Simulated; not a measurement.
# GaN: band edges against volume

How do the gap and the masses of GaN follow its volume? The cell was relaxed beforehand at this level; its volume lies 0.5 % over that of the starting entry.

Calculated with an electronic-structure code; DFT r2SCAN, scalar-relativistic, plane waves, PAW; PAW set soft_1.

The database entry behind the starting cell differs from later determinations by our own check (about 0.3 % short, ideal inner coordinate), so it need not match the best structure at ambient conditions.

### Step 1. Starting point

Symmetry: P6_3mc, No. 186, hexagonal system. The conventional cell has a = 3.183 Å, b = 3.183 Å, c = 5.184 Å, α = 90.00°, β = 90.00°, γ = 120.00°. Nearest to Ga lie 4 N at 1.95 Å. N has 4 Ga at 1.95 Å nearest. Farther neighbours and most contacts between anions are not listed.

### Step 2. Tighter thresholds

The runs that follow take small differences, which need a base closer to rest than an ordinary relaxation gives.

input.yaml reads:

```yaml
crystal:
  lattice:
    - [3.1831828241, 0.0, 0.0]
    - [-1.591591412, 2.7567171906, 0.0]
    - [0.0, 0.0, 5.1835525601]
  atoms:
    - { symbol: Ga, position: [0.3333333333, 0.6666666667, -0.000889747] }
    - { symbol: Ga, position: [0.6666666667, 0.3333333333, 0.499110253] }
    - { symbol: "N", position: [0.3333333333, 0.6666666667, 0.375889747] }
    - { symbol: "N", position: [0.6666666667, 0.3333333333, 0.875889747] }
kpoints:
  mp_grid: { grid: [9, 9, 4] }
hamiltonian:
  xc: r2scan
  pseudopotentials: { kind: paw, paw: { folder: soft_1 } }
scf:
  occupations: { method: fixed }
output:
  forces: true
  stress: true
  eigenvalues: true
basis:
  ecutwfc: 600.0
relax:
  adjacent_minimum: "off"
  f_tol: 0.001
  max_steps: 60
  cell: { stress_tol: 0.01 }
```

The run is started by

```
$ dft run input.yaml --threads 4 --pin off --max-ram 9216MiB --backend cpu --events-out ev --progress --plain --runs-dir out
```

Numbers of over 12 decimals in the logs are rounded to 6 here.

Log:

```text
Engine: dft, x86_64-unknown-linux-gnu
Pseudopotentials: kind: paw
Pseudopotential: Ga, paw, valence charge 13, recommended cutoff 500 eV (meta_gga), soft_1/Ga.paw
Pseudopotential: N, paw, valence charge 5, recommended cutoff 500 eV (meta_gga), soft_1/N.paw
Functional definition: r2SCAN
  parameter k0 = 0.174
  parameter k1 = 0.065
  parameter a1 = 4.9479
[...]
cell:  # Å, volume = 45.4864 Å³
    - [3.183183, -2.8867471211767698e-11, 0.0]
    - [-1.591591, 2.756717, 0.0]
    - [0.0, 0.0, 5.1835525601]
  atoms:
    - { symbol: Ga, position: [0.333333, 0.666667, -0.000889747] }
    - { symbol: Ga, position: [0.666667, 0.333333, 0.499110253] }
    - { symbol: N, position: [0.333333, 0.666667, 0.375889747] }
    - { symbol: N, position: [0.666667, 0.333333, 0.875890] }
[key lines of the parts left out:]
SCF converged after 6 iterations
Free energy (F): -8352.785633 eV
Fermi energy:    9.471133 eV
P = ⅓ Tr σ = 0.0017 GPa (0.017 kbar)
```

The job ended after 23 s (4 threads of Intel Xeon at 2.50GHz (Skylake/Cascade Lake), shared host; peak memory 0.56 GiB).

Little changed from the start: no atom moved by 0.005 Å and no cell edge by 0.1 %.

A gap read on the k-mesh alone can miss the band edges.

Numbers from this step:

```
free energy                         : -8352.7856 eV
pressure                            : 0.001749 GPa
energy per atom                     : -2088.1964 eV
volume per atom                     : 11.37 Å³/atom
VBM k                               : 0, 0, 0
CBM k                               : 0, 0, 0
gap on the ground-state mesh        : 2.352 eV
direct gap on the ground-state mesh : 2.352 eV
```

### Step 3. Cell, V/V0 = 1

The geometry is relaxed under the constraints or the target pressure that the input names.

The unstrained member of the series.

Changes to input.yaml since step 2:

```diff
@@ -16,3 +16,3 @@
 scf:
-  occupations: { method: fixed }
+  occupations: { method: gaussian, width: 0.02 }
 output:
@@ -27,2 +27,2 @@
   max_steps: 60
-  cell: { stress_tol: 0.01 }
+  cell: { stress_tol: 0.02, fix: [volume] }
```

Log:

```text
[...]
Crystal: 4 atoms, lattice volume = 45.486 Å³
Basis set: ecut = 600 eV, 1521 PW (Γ), exchange–correlation on 108×108×180 points (64 copies of the dense FFT grid, shifted against one another)
Bands: 22, of which v1, the nominal top of the filled ones, is band 18 counted from 1 (17 counted from 0)
Symmetry: 12 space group operations
[...]
cell:  # Å, volume = 45.4864 Å³
    - [3.183183, -2.8867471211767698e-11, 0.0]
    - [-1.591591, 2.756717, 0.0]
    - [0.0, 0.0, 5.1835525601]
  atoms:
    - { symbol: Ga, position: [0.333333, 0.666667, -0.000889747] }
    - { symbol: Ga, position: [0.666667, 0.333333, 0.499110253] }
    - { symbol: N, position: [0.333333, 0.666667, 0.375889747] }
    - { symbol: N, position: [0.666667, 0.333333, 0.875890] }
[key lines of the parts left out:]
SCF converged after 6 iterations
Free energy (F): -8352.785633 eV
Fermi energy:    10.647378 eV
P = ⅓ Tr σ = 0.0017 GPa (0.017 kbar)
```

It took 26 s on 4 threads; peak memory 0.56 GiB; 49 s of CPU time.

Little changed from the start: no atom moved by 0.005 Å and no cell edge by 0.1 %.

The pressure is 0.00 GPa.

### Step 4. Band edges, V/V0 = 1

The curvature is taken from levels at small steps around each extremum, in 13 directions and at two step lengths.

input.yaml, the sections that differ from step 3:

```yaml
scf:
  occupations: { method: gaussian, width: 0.01 }
  n_extra_bands: 10
output:
  eigenvalues: true
  eigenstates:
    kpoints:
      - [0.0, 0.0, 0.0]
      - [0.004052954, -0.002026477, 0.0]
      - [0.0, 0.003509961, 0.0]
      - [0.0, 0.0, 0.006599904]
      - [0.002865871, 0.001048982, 0.0]
      - [0.002865871, -0.003914853, 0.0]
      - [0.002865871, -0.001432936, 0.004666837]
      - [0.002865871, -0.001432936, -0.004666837]
      [... 98 more points cut here ...]
checkpoint:
  read: start.run
  write: ck
  compress: false
  write_wavefunctions: false
  write_every: 100000
# crystal, kpoints, hamiltonian, basis: as in step 3
# relax: removed
```

Log:

```text
[...]
Crystal: 4 atoms, lattice volume = 45.486 Å³
Basis set: ecut = 600 eV, 1521 PW (Γ), exchange–correlation on 108×108×180 points (64 copies of the dense FFT grid, shifted against one another)
Bands: 28, of which v1, the nominal top of the filled ones, is band 18 counted from 1 (17 counted from 0)
Symmetry: 12 space group operations
[...]
k-points: 36 of 324 (time reversal used)
[...]
--- Band table (eV; the first three rows and the last of 36) ---
  k-point 0: bands = [... 14 lower, 8.4034, 9.4351, 9.4711, 9.4711, 11.8235, 14.3066, 19.4463, 20.0766, ... 6 higher]
  k-point 1: bands = [... 14 lower, 8.5532, 8.5532, 9.3084, 9.3084, 13.0325, 14.4085, 19.0256, 19.7546, ... 6 higher]
  k-point 2: bands = [... 14 lower, 8.9243, 8.9243, 8.9243, 8.9243, 14.2530, 14.2530, 18.6684, 18.6684, ... 6 higher]
  k-point 35: bands = [... 14 lower, 5.1736, 5.1736, 7.9462, 7.9462, 16.5040, 16.5040, 17.3533, 17.3533, ... 6 higher]
[key lines of the parts left out:]
SCF converged after 2 iterations
Free energy (F): -8352.785633 eV
Fermi energy:    10.647334 eV
```

It took 17 s on 4 threads; peak memory 0.54 GiB.

Principal masses from central differences at 0.008 and 0.03 1/Å; none where several bands meet, where no mass tensor could be fitted or where the gap at the point is too small for a parabola. Band extrema:

```tsv
band	point	k1	k2	k3	valleys in the zone	degeneracy	E - E_VBM (eV)	direct gap there (eV)	m1 (m_e)	m2 (m_e)	m3 (m_e)	DOS mass of one valley (m_e)	conductivity mass (m_e)	non-parabolicity (1/eV)
conduction	Γ	0	0	0	1	1	2.352	2.352	0.17	0.188	0.188	0.182	0.182	-
valence	Γ	0	0	0	1	2	0	2.352	-	-	-	-	-	-
```

The gap is 2.352 eV.

### Step 5. Cell, V/V0 = 0.98

The volume is imposed; shape and ions relax where symmetry leaves them free.

The cell differs from the one that the last finished run ended in (a 3.183 → 3.162 Å, b 3.183 → 3.162 Å, c 5.184 → 5.149 Å).

input.yaml reads:

```yaml
crystal:
  lattice:
    - [3.1618185373, 0.0, 0.0]
    - [-1.5809092686, 2.7382151755, 0.0]
    - [0.0, 0.0, 5.1487625685]
  atoms:
    - { symbol: Ga, position: [0.3333333333, 0.6666666667, -0.000889747] }
    - { symbol: Ga, position: [0.6666666667, 0.3333333333, 0.499110253] }
    - { symbol: "N", position: [0.3333333333, 0.6666666667, 0.375889747] }
    - { symbol: "N", position: [0.6666666667, 0.3333333333, 0.875889747] }
kpoints:
  mp_grid: { grid: [9, 9, 4] }
hamiltonian:
  xc: r2scan
  pseudopotentials: { kind: paw, paw: { folder: soft_1 } }
scf:
  occupations: { method: gaussian, width: 0.02 }
output:
  forces: true
  stress: true
  eigenvalues: true
basis:
  ecutwfc: 600.0
relax:
  adjacent_minimum: "off"
  f_tol: 0.001
  max_steps: 60
  cell: { stress_tol: 0.02, fix: [volume] }
```

Log:

```text
[...]
Crystal: 4 atoms, lattice volume = 44.577 Å³
Basis set: ecut = 600 eV, 1485 PW (Γ), exchange–correlation on 108×108×180 points (64 copies of the dense FFT grid, shifted against one another)
Bands: 22, of which v1, the nominal top of the filled ones, is band 18 counted from 1 (17 counted from 0)
Symmetry: 12 space group operations
[...]
--- Relaxed structure (3 steps of the walk, 3 accepted, 1 SCFs on fresh bases) ---
[...]
cell:  # Å, volume = 44.5766 Å³
    - [3.161868, -2.8868037665272464e-11, 0]
    - [-1.580934, 2.738258, 0]
    - [0, 0, 5.148601]
  atoms:
    - { symbol: Ga, position: [0.333333, 0.666667, -0.000862155] }
    - { symbol: Ga, position: [0.666667, 0.333333, 0.499138] }
    - { symbol: N, position: [0.333333, 0.666667, 0.375862] }
    - { symbol: N, position: [0.666667, 0.333333, 0.875862] }
[key lines of the parts left out:]
SCF converged after 4 iterations
Free energy (F): -8352.774065 eV
Fermi energy:    11.028714 eV
P = ⅓ Tr σ = 4.1439 GPa (41.439 kbar)
```

It took 31 s on 4 threads; peak memory 0.56 GiB; 76 s of CPU time.

Little changed from the start: no atom moved by 0.005 Å and no cell edge by 0.1 %.

The pressure is 4.14 GPa.

### Step 6. Band edges, V/V0 = 0.98

input.yaml reads:

```yaml
crystal:
  lattice:
    - [3.1618681334, 0.0, 0.0]
    - [-1.5809340667, 2.7382581269, 0.0]
    - [0.0, 0.0, 5.1486010461]
  atoms:
    - { symbol: Ga, position: [0.3333333333, 0.6666666667, -0.0008621547] }
    - { symbol: Ga, position: [0.6666666667, 0.3333333333, 0.4991378453] }
    - { symbol: "N", position: [0.3333333333, 0.6666666667, 0.3758621547] }
    - { symbol: "N", position: [0.6666666667, 0.3333333333, 0.8758621547] }
kpoints:
  mp_grid: { grid: [9, 9, 4] }
hamiltonian:
  xc: r2scan
  pseudopotentials: { kind: paw, paw: { folder: soft_1 } }
scf:
  occupations: { method: gaussian, width: 0.01 }
  n_extra_bands: 10
output:
  eigenvalues: true
  eigenstates:
    kpoints:
      - [0.0, 0.0, 0.0]
      - [0.004025816, -0.002012908, 0.0]
      - [0.0, 0.003486459, 0.0]
      - [0.0, 0.0, 0.006555402]
      - [0.002846681, 0.001041958, 0.0]
      - [0.002846681, -0.003888639, 0.0]
      - [0.002846681, -0.001423341, 0.00463537]
      - [0.002846681, -0.001423341, -0.00463537]
      [... 98 more points cut here ...]
basis:
  ecutwfc: 600.0
checkpoint:
  read: start.run
  write: ck
  compress: false
  write_wavefunctions: false
  write_every: 100000
```

Log:

```text
[...]
Crystal: 4 atoms, lattice volume = 44.577 Å³
Basis set: ecut = 600 eV, 1485 PW (Γ), exchange–correlation on 108×108×180 points (64 copies of the dense FFT grid, shifted against one another)
Bands: 28, of which v1, the nominal top of the filled ones, is band 18 counted from 1 (17 counted from 0)
Symmetry: 12 space group operations
[...]
k-points: 36 of 324 (time reversal used)
[...]
--- Band table (eV; the first three rows and the last of 36) ---
  k-point 0: bands = [... 14 lower, 8.6876, 9.7430, 9.7819, 9.7819, 12.2754, 14.7568, 19.8823, 20.5098, ... 6 higher]
  k-point 1: bands = [... 14 lower, 8.8414, 8.8414, 9.6152, 9.6152, 13.4725, 14.8588, 19.4576, 20.1924, ... 6 higher]
  k-point 2: bands = [... 14 lower, 9.2217, 9.2217, 9.2217, 9.2217, 14.7013, 14.7013, 19.0951, 19.0951, ... 6 higher]
  k-point 35: bands = [... 14 lower, 5.3769, 5.3769, 8.2163, 8.2163, 16.9448, 16.9448, 17.7203, 17.7203, ... 6 higher]
[key lines of the parts left out:]
SCF converged after 2 iterations
Free energy (F): -8352.774065 eV
Fermi energy:    11.028673 eV
```

It took 16 s on 4 threads; peak memory 0.53 GiB.

Principal masses from central differences at 0.008 and 0.03 1/Å; none where several bands meet, where no mass tensor could be fitted or where the gap at the point is too small for a parabola. Band extrema:

```tsv
band	point	k1	k2	k3	valleys in the zone	degeneracy	E - E_VBM (eV)	direct gap there (eV)	m1 (m_e)	m2 (m_e)	m3 (m_e)	DOS mass of one valley (m_e)	conductivity mass (m_e)	non-parabolicity (1/eV)
conduction	Γ	0	0	0	1	1	2.494	2.494	0.179	0.198	0.198	0.191	0.191	-
valence	Γ	0	0	0	1	2	0	2.494	-	-	-	-	-	-
```

The gap is 2.494 eV, +141 meV against the first member of the series.

### Step 7. Cell, V/V0 = 1.02

The cell differs from the one that the last finished run ended in (a 3.162 → 3.204 Å, b 3.162 → 3.204 Å, c 5.149 → 5.218 Å).

input.yaml reads:

```yaml
crystal:
  lattice:
    - [3.2042641194, 0.0, 0.0]
    - [-1.6021320597, 2.7749741279, 0.0]
    - [0.0, 0.0, 5.2178817232]
  atoms:
    - { symbol: Ga, position: [0.3333333333, 0.6666666667, -0.000889747] }
    - { symbol: Ga, position: [0.6666666667, 0.3333333333, 0.499110253] }
    - { symbol: "N", position: [0.3333333333, 0.6666666667, 0.375889747] }
    - { symbol: "N", position: [0.6666666667, 0.3333333333, 0.875889747] }
kpoints:
  mp_grid: { grid: [9, 9, 4] }
hamiltonian:
  xc: r2scan
  pseudopotentials: { kind: paw, paw: { folder: soft_1 } }
scf:
  occupations: { method: gaussian, width: 0.02 }
output:
  forces: true
  stress: true
  eigenvalues: true
basis:
  ecutwfc: 600.0
relax:
  adjacent_minimum: "off"
  f_tol: 0.001
  max_steps: 60
  cell: { stress_tol: 0.02, fix: [volume] }
```

Log:

```text
[...]
Crystal: 4 atoms, lattice volume = 46.396 Å³
Basis set: ecut = 600 eV, 1545 PW (Γ), exchange–correlation on 108×108×180 points (64 copies of the dense FFT grid, shifted against one another)
Bands: 22, of which v1, the nominal top of the filled ones, is band 18 counted from 1 (17 counted from 0)
Symmetry: 12 space group operations
[...]
--- Relaxed structure (3 steps of the walk, 3 accepted, 1 SCFs on fresh bases) ---
[...]
cell:  # Å, volume = 46.3961 Å³
    - [3.204190, 0.0, 0]
    - [-1.602095, 2.774910, 0]
    - [0, 0.0, 5.218123]
  atoms:
    - { symbol: Ga, position: [0.333333, 0.666667, -0.000913209] }
    - { symbol: Ga, position: [0.666667, 0.333333, 0.499087] }
    - { symbol: N, position: [0.333333, 0.666667, 0.375913] }
    - { symbol: N, position: [0.666667, 0.333333, 0.875913] }
[key lines of the parts left out:]
SCF converged after 4 iterations
Free energy (F): -8352.774881 eV
Fermi energy:    10.280159 eV
P = ⅓ Tr σ = -3.7235 GPa (-37.235 kbar)
```

Run time: 29 s. Hardware: 4 threads; peak memory 0.51 GiB.

Little changed from the start: no atom moved by 0.005 Å and no cell edge by 0.1 %.

The pressure is -3.72 GPa.

### Step 8. Band edges, V/V0 = 1.02

input.yaml reads:

```yaml
crystal:
  lattice:
    - [3.2041901383, 0.0, 0.0]
    - [-1.6020950692, 2.7749100584, 0.0]
    - [0.0, 0.0, 5.2181226758]
  atoms:
    - { symbol: Ga, position: [0.3333333333, 0.6666666667, -0.0009132086] }
    - { symbol: Ga, position: [0.6666666667, 0.3333333333, 0.4990867914] }
    - { symbol: "N", position: [0.3333333333, 0.6666666667, 0.3759132086] }
    - { symbol: "N", position: [0.6666666667, 0.3333333333, 0.8759132086] }
kpoints:
  mp_grid: { grid: [9, 9, 4] }
hamiltonian:
  xc: r2scan
  pseudopotentials: { kind: paw, paw: { folder: soft_1 } }
scf:
  occupations: { method: gaussian, width: 0.01 }
  n_extra_bands: 10
output:
  eigenvalues: true
  eigenstates:
    kpoints:
      - [0.0, 0.0, 0.0]
      - [0.004079702, -0.002039851, 0.0]
      - [0.0, 0.003533125, 0.0]
      - [0.0, 0.0, 0.00664392]
      - [0.002884785, 0.001055904, 0.0]
      - [0.002884785, -0.003940689, 0.0]
      - [0.002884785, -0.001442392, 0.004697961]
      - [0.002884785, -0.001442392, -0.004697961]
      [... 98 more points cut here ...]
basis:
  ecutwfc: 600.0
checkpoint:
  read: start.run
  write: ck
  compress: false
  write_wavefunctions: false
  write_every: 100000
```

Log:

```text
[...]
Crystal: 4 atoms, lattice volume = 46.396 Å³
Basis set: ecut = 600 eV, 1545 PW (Γ), exchange–correlation on 108×108×180 points (64 copies of the dense FFT grid, shifted against one another)
Bands: 28, of which v1, the nominal top of the filled ones, is band 18 counted from 1 (17 counted from 0)
Symmetry: 12 space group operations
[...]
k-points: 36 of 324 (time reversal used)
[...]
--- Band table (eV; the first three rows and the last of 36) ---
  k-point 0: bands = [... 14 lower, 8.1307, 9.1398, 9.1731, 9.1731, 11.3871, 13.8729, 19.0252, 19.6590, ... 6 higher]
  k-point 1: bands = [... 14 lower, 8.2769, 8.2769, 9.0141, 9.0141, 12.6084, 13.9744, 18.6084, 19.3317, ... 6 higher]
  k-point 2: bands = [... 14 lower, 8.6390, 8.6390, 8.6390, 8.6390, 13.8206, 13.8206, 18.2566, 18.2566, ... 6 higher]
  k-point 35: bands = [... 14 lower, 4.9787, 4.9787, 7.6868, 7.6868, 16.0771, 16.0771, 16.9992, 16.9992, ... 6 higher]
[key lines of the parts left out:]
SCF converged after 2 iterations
Free energy (F): -8352.774881 eV
Fermi energy:    10.280114 eV
```

Elapsed: 15 s, on 4 threads; peak memory 0.5 GiB.

Principal masses from central differences at 0.008 and 0.03 1/Å; none where several bands meet, where no mass tensor could be fitted or where the gap at the point is too small for a parabola. Band extrema:

```tsv
band	point	k1	k2	k3	valleys in the zone	degeneracy	E - E_VBM (eV)	direct gap there (eV)	m1 (m_e)	m2 (m_e)	m3 (m_e)	DOS mass of one valley (m_e)	conductivity mass (m_e)	non-parabolicity (1/eV)
conduction	Γ	0	0	0	1	1	2.214	2.214	0.162	0.179	0.179	0.173	0.173	-
valence	Γ	0	0	0	1	2	0	2.214	-	-	-	-	-	-
```

The gap is 2.214 eV, -138 meV against the first member of the series.

### Step 9. Cell, V/V0 = 0.96

The cell differs from the one that the last finished run ended in (a 3.204 → 3.140 Å, b 3.204 → 3.140 Å, c 5.218 → 5.113 Å).

input.yaml reads:

```yaml
crystal:
  lattice:
    - [3.1401615663, 0.0, 0.0]
    - [-1.5700807831, 2.7194596884, 0.0]
    - [0.0, 0.0, 5.1134959647]
  atoms:
    - { symbol: Ga, position: [0.3333333333, 0.6666666667, -0.000889747] }
    - { symbol: Ga, position: [0.6666666667, 0.3333333333, 0.499110253] }
    - { symbol: "N", position: [0.3333333333, 0.6666666667, 0.375889747] }
    - { symbol: "N", position: [0.6666666667, 0.3333333333, 0.875889747] }
kpoints:
  mp_grid: { grid: [9, 9, 4] }
hamiltonian:
  xc: r2scan
  pseudopotentials: { kind: paw, paw: { folder: soft_1 } }
scf:
  occupations: { method: gaussian, width: 0.02 }
output:
  forces: true
  stress: true
  eigenvalues: true
basis:
  ecutwfc: 600.0
relax:
  adjacent_minimum: "off"
  f_tol: 0.001
  max_steps: 60
  cell: { stress_tol: 0.02, fix: [volume] }
```

Log:

```text
[...]
Crystal: 4 atoms, lattice volume = 43.667 Å³
Basis set: ecut = 600 eV, 1449 PW (Γ), exchange–correlation on 108×108×180 points (64 copies of the dense FFT grid, shifted against one another)
Bands: 22, of which v1, the nominal top of the filled ones, is band 18 counted from 1 (17 counted from 0)
Symmetry: 12 space group operations
[...]
--- Relaxed structure (4 steps of the walk, 4 accepted, 1 SCFs on fresh bases) ---
[...]
cell:  # Å, volume = 43.6669 Å³
    - [3.140105, -2.886692816319143e-11, 0]
    - [-1.570052, 2.719410, 0]
    - [0, 0, 5.113681]
  atoms:
    - { symbol: Ga, position: [0.333333, 0.666667, -0.000829148] }
    - { symbol: Ga, position: [0.666667, 0.333333, 0.499171] }
    - { symbol: N, position: [0.333333, 0.666667, 0.375829] }
    - { symbol: N, position: [0.666667, 0.333333, 0.875829] }
[key lines of the parts left out:]
SCF converged after 4 iterations
Free energy (F): -8352.737698 eV
Fermi energy:    11.424984 eV
P = ⅓ Tr σ = 8.7496 GPa (87.496 kbar)
```

The job ended after 34 s (4 threads; peak memory 0.56 GiB; 96 s of CPU time).

Little changed from the start: no atom moved by 0.005 Å and no cell edge by 0.1 %.

The pressure is 8.75 GPa.

(Part 1 of 3 ends here.)

[Launcher and loader lines and one remark on files are left out of these logs.]

[Logs are printed without paths, hosts, clocks, repeated set-up lines and the standing remarks that a program may print on its own settings, such as how far it seeks lower states.]

[Hosts, paths, dates, database ids (printed as entryN), source tags and the programs' standing remarks are cut or masked in the printed files.]
